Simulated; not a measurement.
# Tc of YbP (Fm-3m) from its phonons, part 2 of 2

What Tc do the phonons of YbP (Fm-3m) give, and how does it depend on μ*? The cell shown first is a relaxed one, from steps not shown here.

DFT PBEsol, scalar-relativistic, plane waves, PAW.

So far, log mean phonon energy ħω_log (meV): step 2 (coupling and resistivity: q 2×2×2, k 8×8×8, scattering …) 20.3.

### 3. Resistivity: q 3×3×3, k 9×9×9, scattering 12×12×12

The next rung changes the q mesh, which sets the reach of the force constants and couplings; the k mesh of the density and its response.

File input.yaml:

```yaml
crystal:
  lattice:
    - [0.0, 2.7580056337, 2.7580056337]
    - [2.7580056337, 0.0, 2.7580056337]
    - [2.7580056337, 2.7580056337, 0.0]
  atoms:
    - { symbol: Yb, position: [0.5, 0.5, 0.5] }
    - { symbol: P, position: [0.0, 0.0, 0.0] }
kpoints:
  mp_grid: { grid: [9, 9, 9] }
hamiltonian:
  xc: pbesol
scf:
  occupations: { method: methfessel_paxton, width: 0.2 }
output:
  eigenvalues: true
phonons:
  method: dfpt
  qmesh: [3, 3, 3]
  temperatures: { t_max: 1000, t_step: 50 }
  qpath:
    path:
      - [[0.0, 0.0, 0.0], [0.5, 0.0, 0.5], [0.625, 0.25, 0.625]]
      - [[0.375, 0.375, 0.75], [0.0, 0.0, 0.0], [0.5, 0.5, 0.5], [0.5, 0.25, 0.75], [0.5, 0.0, 0.5]]
    npoints: 10
  electrical_resistivity:
    mesh: [12, 12, 12]
    temperatures: [20.0, 50.0, 80.0, 100.0, 150.0, 200.0, 273.0, 300.0, 400.0, 500.0, 600.0, 800.0]
  superconductivity: { mesh: [12, 12, 12] }
```

Started as:

```console
$ dft run input.yaml --threads 4 --pin off --max-ram 10240MiB --backend cpu --events-out ev --progress --plain --runs-dir out
```

Numbers of over 12 decimals in the logs are rounded to 6 here.

Output:

```text
[...]
Crystal: 2 atoms, lattice volume = 41.958 Å³
Basis set: ecut = 420 eV, 869 PW (Γ), exchange–correlation on 54×54×54 points (8 copies of the dense FFT grid, shifted against one another)
Bands: 19, of which v1, the nominal top of the filled ones, is band 15 counted from 1 (14 counted from 0)
Symmetry: 48 space group operations
k-points: 35 of 729
[...]
SCF iter   1: F=—  HF=-14420.434242 eV  |F-HF|=—  |Δ(HF+E_count)|=         —  Δρ=1.74e-1  dr2=1.25e1  ethr=3.10e-3  ⟨swp⟩=5.4  Hψ=3244  notcnv=0
[...]
SCF iter  13: F=-14419.017431 eV  HF=-14419.017431 eV  |F-HF|=3.64e-12  |Δ(HF+E_count)|=  3.64e-12  S|Δr|=    0.00e0  Δρ=6.81e-8  dr2=1.01e-12  ethr=1.00e-12  ⟨swp⟩=6.9  Hψ=4377  notcnv=0
SCF 1 converged in 13 iterations: F = -14419.017431 eV  dr2 = 1.01e-12
[...]
NSCF: frozen V_eff on 35 k-points
[...]
SCF iter   1: F=—  HF=-14420.434242 eV  |F-HF|=—  |Δ(HF+E_count)|=         —  Δρ=1.74e-1  dr2=1.25e1  ethr=3.10e-3  ⟨swp⟩=5.4  Hψ=3244  notcnv=0
[...]
SCF iter  13: F=-14419.017431 eV  HF=-14419.017431 eV  |F-HF|=0.00e0  |Δ(HF+E_count)|=  3.64e-12  S|Δr|=    0.00e0  Δρ=6.81e-8  dr2=1.01e-12  ethr=1.00e-12  ⟨swp⟩=3.3  Hψ=2509  notcnv=0
SCF 2 converged in 13 iterations: F = -14419.017431 eV  dr2 = 1.01e-12
[...]
SCF converged after 13 iterations
[...]
Free energy (F): -14419.017431 eV
[...]
Internal energy: -14419.110409 eV  (E = F + TS)
E sigma→0 (E₀):  -14419.040676 eV
Entropy (-TS):   0.092978 eV (46.489 meV/atom)
Fermi energy:    11.564244 eV
[...]
--- Band table (eV; the first three rows and the last of 35) ---
  k-point 0: bands = [... 11 lower, 11.3392, 13.1140, 13.1140, 13.1140, 14.3239, 14.3239, 14.3239, 15.2948]
  k-point 1: bands = [... 11 lower, 11.3395, 12.2017, 12.5180, 12.5180, 14.6431, 14.6431, 14.6855, 16.1021]
  k-point 2: bands = [... 11 lower, 11.3405, 11.4861, 11.7688, 11.7688, 14.9845, 15.3502, 15.3502, 17.7149]
  k-point 34: bands = [... 11 lower, 11.2804, 11.2818, 11.3821, 11.4459, 15.4171, 16.1970, 16.9907, 18.9878]
[...]
ASR residual: 6.261e-6 → 0.000e0 eV/Å²; symmetrization residual: 6.561e-8 eV/Å²
  ASR residual per site (eV/Å²): 2.46e-6 6.26e-6
  Γ frequencies (cm⁻¹): 0.00 0.00 0.00 249.69 249.69 249.69
--- Phonons (arbitrary-q DFPT): 4 irreducible q on the 3×3×3 mesh ---
[...]
interpolated dispersion: 62 rows × 6 modes
[...]
--- Electrical resistivity: potentials and phonons of a 3×3×3 supercell ---
[...]
at the Fermi level of each mesh (of a tensor a third of its trace):
[...]
12×12×12                     1.6096              4.2205    0.1446    0.1708          20.322
          6×6×6                     1.5317              3.5855    0.1153    0.1487          20.163
          3×3×3                     0.7963              1.7241    0.1197    0.7727          20.762
  resistivity on the deck's mesh, µΩ·cm:
[...]
20.00     1.3139e-2              no     1.3139e-2     1.3139e-2     1.3139e-2       2.2881e-2         1.9154e-2
     50.00     3.2369e-1              no     3.2369e-1     3.2369e-1     3.2369e-1       4.3155e-1         3.5856e-1
     80.00      1.0602e0              no      1.0602e0      1.0602e0      1.0602e0        1.3361e0          1.0990e0
    100.00      1.7466e0              no      1.7466e0      1.7466e0      1.7466e0        2.1301e0          1.7790e0
    150.00      3.7290e0              no      3.7290e0      3.7290e0      3.7290e0        4.3156e0          3.7369e0
    200.00      5.7377e0              no      5.7377e0      5.7377e0      5.7377e0        6.5140e0          5.7241e0
    273.00      8.5641e0              no      8.5641e0      8.5641e0      8.5641e0        9.6437e0          8.5249e0
    300.00      9.5869e0              no      9.5869e0      9.5869e0      9.5869e0        1.0784e1          9.5389e0
    400.00      1.3333e1              no      1.3333e1      1.3333e1      1.3333e1        1.4980e1          1.3250e1
    500.00      1.7083e1              no      1.7083e1      1.7083e1      1.7083e1        1.9186e1          1.6956e1
    600.00      2.0893e1              no      2.0893e1      2.0893e1      2.0893e1        2.3450e1          2.0709e1
    800.00      2.8832e1              no      2.8832e1      2.8832e1      2.8832e1        3.2300e1          2.8490e1
[...]
vibrations of 27 cells: unjudged by the run; compare a larger repeat
[...]
--- Superconductivity: potentials and phonons of a 3×3×3 supercell ---
           mesh         λ    ħω_log (meV)  μ* declared at (meV)
       12×12×12    0.1446          20.322               24.912
          6×6×6    0.1153          20.163               24.700
          3×3×3    0.1197          20.762               24.899
  λ by the species' shares of the modes' patterns: Yb 0.0562, P 0.0884
[...]
0.08      0.000         0.000    none_found    none_found    none_found    none_found     none_found
      0.10      0.000         0.000    none_found    none_found    none_found    none_found     none_found
      0.12      0.000         0.000    none_found    none_found    none_found    none_found     none_found
      0.13      0.000         0.000    none_found    none_found    none_found    none_found     none_found
      0.14          -             -    none_found    none_found    none_found    none_found     none_found
      0.16          -             -    none_found    none_found    none_found    none_found     none_found
      0.20          -             -    none_found    none_found    none_found    none_found     none_found
  none_found: no transition down to 0.1 K
[...]
vibrations of 27 cells: unjudged by the run; compare a larger repeat
[...]
```

Elapsed: 3.9 min, on 4 threads of Arm Neoverse V1, shared host; peak memory 3 GiB; 15 min of CPU time.

This step gave:

```yaml
zero_point_energy: 0.06334 eV/cell
highest_frequency_solved_or_plainly_interpolated: 269.9 cm⁻¹
debye_temperature_second_moment: 348 K
resistivity_at_300_k: 9.587 μΩ cm
coupling_constant_lambda: 0.1446
log_mean_phonon_energy_omega_log: 20.32 meV
transport_coupling_constant_lambda_tr: 0.1708, 0.1708, 0.1708 (xx, yy, zz)
second_moment_phonon_energy_omega: 24.91 meV
coupling_lambda_by_branch: 0.0218, 0.018, 0.0151, 0.0395, 0.0287, 0.0216 (branches by rank of frequency)
```

An empty cell: under 1 mK by a formula, or no transition down to the floor of the Eliashberg search. Transition temperatures:

```
  μ*  McMillan Tc (K)  Allen–Dynes Tc (K)
0.08                -                   -
 0.1                -                   -
0.12                -                   -
0.13                -                   -
0.14                -                   -
0.16                -                   -
 0.2                -                   -
```

The value for the log mean phonon energy ħω_log stays at 20.3 meV, as in step 2 (changed since: k-mesh 9×9×9 and q mesh 3×3×3).

### 4. Electron–phonon run: q 4×4×4, k 12×12×12, scattering 16×16×16

The next rung changes the q mesh, which sets the reach of the force constants and couplings; the k mesh of the density and its response; the scattering mesh, which samples the Fermi surface.

input.yaml, the sections that differ from step 3:

```yaml
kpoints:
  mp_grid: { grid: [12, 12, 12] }
phonons:
  method: dfpt
  qmesh: [4, 4, 4]
  temperatures: { t_max: 1000, t_step: 50 }
  qpath:
    path:
      - [[0.0, 0.0, 0.0], [0.5, 0.0, 0.5], [0.625, 0.25, 0.625]]
      - [[0.375, 0.375, 0.75], [0.0, 0.0, 0.0], [0.5, 0.5, 0.5], [0.5, 0.25, 0.75], [0.5, 0.0, 0.5]]
    npoints: 10
  electrical_resistivity:
    mesh: [16, 16, 16]
    temperatures: [20.0, 50.0, 80.0, 100.0, 150.0, 200.0, 273.0, 300.0, 400.0, 500.0, 600.0, 800.0]
  superconductivity: { mesh: [16, 16, 16] }
# crystal, hamiltonian, scf, output: as in step 3
```

Output:

```text
[...]
Crystal: 2 atoms, lattice volume = 41.958 Å³
Basis set: ecut = 420 eV, 869 PW (Γ), exchange–correlation on 54×54×54 points (8 copies of the dense FFT grid, shifted against one another)
Bands: 19, of which v1, the nominal top of the filled ones, is band 15 counted from 1 (14 counted from 0)
Symmetry: 48 space group operations
k-points: 72 of 1728
[...]
SCF iter   1: F=—  HF=-14420.434304 eV  |F-HF|=—  |Δ(HF+E_count)|=         —  Δρ=1.74e-1  dr2=1.25e1  ethr=3.10e-3  ⟨swp⟩=5.3  Hψ=6701  notcnv=0
[...]
SCF iter  14: F=-14419.017389 eV  HF=-14419.017389 eV  |F-HF|=3.64e-12  |Δ(HF+E_count)|=  3.64e-12  S|Δr|=    0.00e0  Δρ=3.40e-8  dr2=5.38e-13  ethr=1.00e-12  ⟨swp⟩=6.6  Hψ=7016  notcnv=0
SCF 1 converged in 14 iterations: F = -14419.017389 eV  dr2 = 5.38e-13
[...]
SCF iter   1: F=—  HF=-14420.434304 eV  |F-HF|=—  |Δ(HF+E_count)|=         —  Δρ=1.74e-1  dr2=1.25e1  ethr=3.10e-3  ⟨swp⟩=5.3  Hψ=6701  notcnv=0
[...]
SCF iter  14: F=-14419.017389 eV  HF=-14419.017389 eV  |F-HF|=1.82e-12  |Δ(HF+E_count)|=  7.28e-12  S|Δr|=    0.00e0  Δρ=3.43e-8  dr2=5.48e-13  ethr=1.00e-12  ⟨swp⟩=3.6  Hψ=3791  notcnv=0
SCF 2 converged in 14 iterations: F = -14419.017389 eV  dr2 = 5.48e-13
[...]
SCF converged after 14 iterations
[...]
Free energy (F): -14419.017389 eV
[...]
Internal energy: -14419.112915 eV  (E = F + TS)
E sigma→0 (E₀):  -14419.041270 eV
Entropy (-TS):   0.095526 eV (47.763 meV/atom)
Fermi energy:    11.572503 eV
[...]
--- Band table (eV; the first three rows and the last of 72) ---
  k-point 0: bands = [... 11 lower, 11.3459, 13.1155, 13.1155, 13.1155, 14.3248, 14.3248, 14.3248, 15.2959]
  k-point 1: bands = [... 11 lower, 11.3461, 12.5004, 12.7285, 12.7285, 14.5236, 14.5236, 14.5936, 15.7831]
  k-point 2: bands = [... 11 lower, 11.3467, 11.7325, 12.1124, 12.1124, 14.8338, 14.9512, 14.9512, 16.8628]
  k-point 71: bands = [... 11 lower, 11.2859, 11.2859, 11.3891, 11.4434, 15.9154, 15.9154, 16.5365, 18.9473]
[...]
ASR residual: 1.480e-5 → 0.000e0 eV/Å²; symmetrization residual: 4.892e-8 eV/Å²
  ASR residual per site (eV/Å²): 1.48e-5 5.65e-6
  Γ frequencies (cm⁻¹): 0.00 0.00 0.00 249.75 249.75 249.75
--- Phonons (arbitrary-q DFPT): 8 irreducible q on the 4×4×4 mesh ---
[...]
interpolated dispersion: 62 rows × 6 modes
[...]
--- Electrical resistivity: potentials and phonons of a 4×4×4 supercell ---
[...]
at the Fermi level of each mesh (of a tensor a third of its trace):
[...]
16×16×16                     1.6067              4.2495    0.1499    0.1763          19.899
          8×8×8                     1.5827              3.7961    0.1140    0.1463          19.151
          4×4×4                     1.3385              2.8317    0.1147    0.1525          20.803
  resistivity on the deck's mesh, µΩ·cm:
[...]
20.00     1.4963e-2              no     1.4963e-2     1.4963e-2     1.4963e-2       2.5243e-2         2.5662e-2
     50.00     3.2820e-1              no     3.2820e-1     3.2820e-1     3.2820e-1       4.3740e-1         3.7603e-1
     80.00      1.0697e0              no      1.0697e0      1.0697e0      1.0697e0        1.3587e0          1.1308e0
    100.00      1.7591e0              no      1.7591e0      1.7591e0      1.7591e0        2.1672e0          1.8208e0
    150.00      3.7395e0              no      3.7395e0      3.7395e0      3.7395e0        4.3855e0          3.7968e0
    200.00      5.7366e0              no      5.7366e0      5.7366e0      5.7366e0        6.6073e0          5.7931e0
    273.00      8.5372e0              no      8.5372e0      8.5372e0      8.5372e0        9.7571e0          8.5989e0
    300.00      9.5493e0              no      9.5493e0      9.5493e0      9.5493e0        1.0902e1          9.6137e0
    400.00      1.3256e1              no      1.3256e1      1.3256e1      1.3256e1        1.5100e1          1.3331e1
    500.00      1.6974e1              no      1.6974e1      1.6974e1      1.6974e1        1.9295e1          1.7053e1
    600.00      2.0756e1              no      2.0756e1      2.0756e1      2.0756e1        2.3534e1          2.0833e1
    800.00      2.8643e1              no      2.8643e1      2.8643e1      2.8643e1        3.2285e1          2.8677e1
[...]
vibrations of 64 cells: unjudged by the run; compare a larger repeat
[...]
--- Superconductivity: potentials and phonons of a 4×4×4 supercell ---
           mesh         λ    ħω_log (meV)  μ* declared at (meV)
       16×16×16    0.1499          19.899               24.743
          8×8×8    0.1140          19.151               24.137
          4×4×4    0.1147          20.803               24.903
  λ by the species' shares of the modes' patterns: Yb 0.0581, P 0.0918
[...]
0.08      0.000         0.000    none_found    none_found    none_found    none_found     none_found
      0.10      0.000         0.000    none_found    none_found    none_found    none_found     none_found
      0.12      0.000         0.000    none_found    none_found    none_found    none_found     none_found
      0.13      0.000         0.000    none_found    none_found    none_found    none_found     none_found
      0.14          -             -    none_found    none_found    none_found    none_found     none_found
      0.16          -             -    none_found    none_found    none_found    none_found     none_found
      0.20          -             -    none_found    none_found    none_found    none_found     none_found
  none_found: no transition down to 0.1 K
[...]
vibrations of 64 cells: unjudged by the run; compare a larger repeat
[...]
```

Wall time 16 min (4 threads); peak memory 6.6 GiB; 63 min of CPU time.

This step gave:

```yaml
zero_point_energy: 0.06319 eV/cell
highest_frequency_solved_or_plainly_interpolated: 269 cm⁻¹
debye_temperature_second_moment: 347 K
resistivity_at_300_k: 9.549 μΩ cm
coupling_constant_lambda: 0.1499
density_of_states_at_the_fermi_level: 1.607 states/eV a spin and cell
log_mean_phonon_energy_omega_log: 19.9 meV
transport_coupling_constant_lambda_tr: 0.1763, 0.1763, 0.1763 (xx, yy, zz)
drude_plasma_energy: 4.249, 4.249, 4.249 eV (xx, yy, zz)
resistivity_times_mean_free_path: 8.49, 8.49, 8.49 × 10⁻¹⁶ Ω m² (xx, yy, zz)
second_moment_phonon_energy_omega: 24.74 meV
coupling_lambda_by_branch: 0.0232, 0.0186, 0.015, 0.0424, 0.029, 0.0217 (branches by rank of frequency)
```

An empty cell: under 1 mK by a formula, or no transition down to the floor of the Eliashberg search. Transition temperatures:

```
  μ*  McMillan Tc (K)  Allen–Dynes Tc (K)
0.08                -                   -
 0.1                -                   -
0.12                -                   -
0.13                -                   -
0.14                -                   -
0.16                -                   -
 0.2                -                   -
```

The Eliashberg function α²F has structure finer than the step of the table below, so its rows give means over 1 meV, whole bins alone (the curve runs from 0.13 to 33.2 meV). Peaks (meV: height): α²F 31.1: 0.662; α²F tr 28.8: 0.430, 31.1: 0.820.

The Eliashberg function α²F by phonon energy; means over each step:

```
phonon energy (meV)      α²F   α²F tr
                  1   2.6e-5        0
                  2   6.8e-4   1.3e-4
                  3  0.00167   6.4e-4
                  4  0.00259  0.00144
                  5  0.00352  0.00248
                  6  0.00452  0.00354
                  7  0.00601  0.00493
                  8  0.00947  0.00761
                  9   0.0235   0.0192
                 10   0.0385   0.0352
                 11   0.0439   0.0472
                 12   0.0513   0.0617
                 13   0.0397   0.0482
                 14   0.0354   0.0424
                 15   0.0389   0.0547
                 16  0.00757   0.0130
                 17   5.8e-5   1.1e-4
                 18        0        0
                 19        0        0
                 20        0        0
                 21        0        0
                 22        0        0
                 23        0        0
                 24        0        0
                 25        0        0
                 26        0        0
                 27   0.0108   0.0159
                 28    0.181    0.258
                 29    0.268    0.375
                 30    0.278    0.349
                 31    0.463    0.526
                 32    0.170    0.204
```

The Eliashberg function α²F has structure finer than the step of the table below, so its rows give means over 1 meV, whole bins alone (the curve runs from 0.13 to 33.2 meV). Peaks (meV: height): α²F 31.1: 0.662; Yb 12.1: 0.0597, 12.9: 0.0516, 14.7: 0.0515, 31.1: 0.062; P 31.1: 0.600.

The Eliashberg function α²F by phonon energy; means over each step:

```
phonon energy (meV)      α²F       Yb        P
                  1   2.6e-5   2.3e-5        0
                  2   6.8e-4   5.9e-4   1.1e-4
                  3  0.00167  0.00139   2.4e-4
                  4  0.00259  0.00221   3.7e-4
                  5  0.00352  0.00301   5.3e-4
                  6  0.00452  0.00386   6.2e-4
                  7  0.00601  0.00521   8.0e-4
                  8  0.00947  0.00832  0.00118
                  9   0.0235   0.0208  0.00271
                 10   0.0385   0.0345  0.00403
                 11   0.0439   0.0400  0.00386
                 12   0.0513   0.0480  0.00330
                 13   0.0397   0.0382  0.00153
                 14   0.0354   0.0342  0.00112
                 15   0.0389   0.0382   7.4e-4
                 16  0.00757  0.00745   1.2e-4
                 17   5.8e-5   5.8e-5        0
                 18        0        0        0
                 19        0        0        0
                 20        0        0        0
                 21        0        0        0
                 22        0        0        0
                 23        0        0        0
                 24        0        0        0
                 25        0        0        0
                 26        0        0        0
                 27   0.0108   6.2e-5   0.0107
                 28    0.181  0.00275    0.178
                 29    0.268   0.0110    0.257
                 30    0.278   0.0177    0.260
                 31    0.463   0.0424    0.421
                 32    0.170   0.0141    0.156
```

### 5. What came out

```
meshes                        : q 4×4×4, k 12×12×12, scattering 16×16×16
coupling constant λ           : 0.150
log mean phonon energy ħω_log : 19.9 meV
```

In words: In the last run (PBEsol, q 4×4×4, k 12×12×12, scattering 16×16×16), with λ = 0.15 and ħω_log = 19.9 meV, Tc at μ* = 0.13 is under 1 mK by the formulas. In that run Allen and Dynes's formula gives no transition above 0.05 K at μ* = 0.10 or more. By the run's own test λ is not converged in the fine mesh: it moves by 24 % between the two finest. The run's transport test calls it not converged in the mesh; ρ(300 K) moves by 4 % in the component that moves most. Over the runs, λ takes the values 0.145, 0.145 and 0.150, in the order shown. In this family the pairing and the mass enhancement may come from spin or valence fluctuations and not from phonons. μ* is a typed number, phonons are harmonic, and spin fluctuations are left out; with λ this near or under μ*(1 + 0.62 λ), the formulas give Tc only to its order of magnitude, or none.

[Logs are printed without paths, hosts, clocks, repeated set-up lines and the standing remarks that a program may print on its own settings, such as how far it seeks lower states.]

[Hosts, paths, dates, database ids (printed as entryN), source tags and the programs' standing remarks are cut or masked in the printed files.]
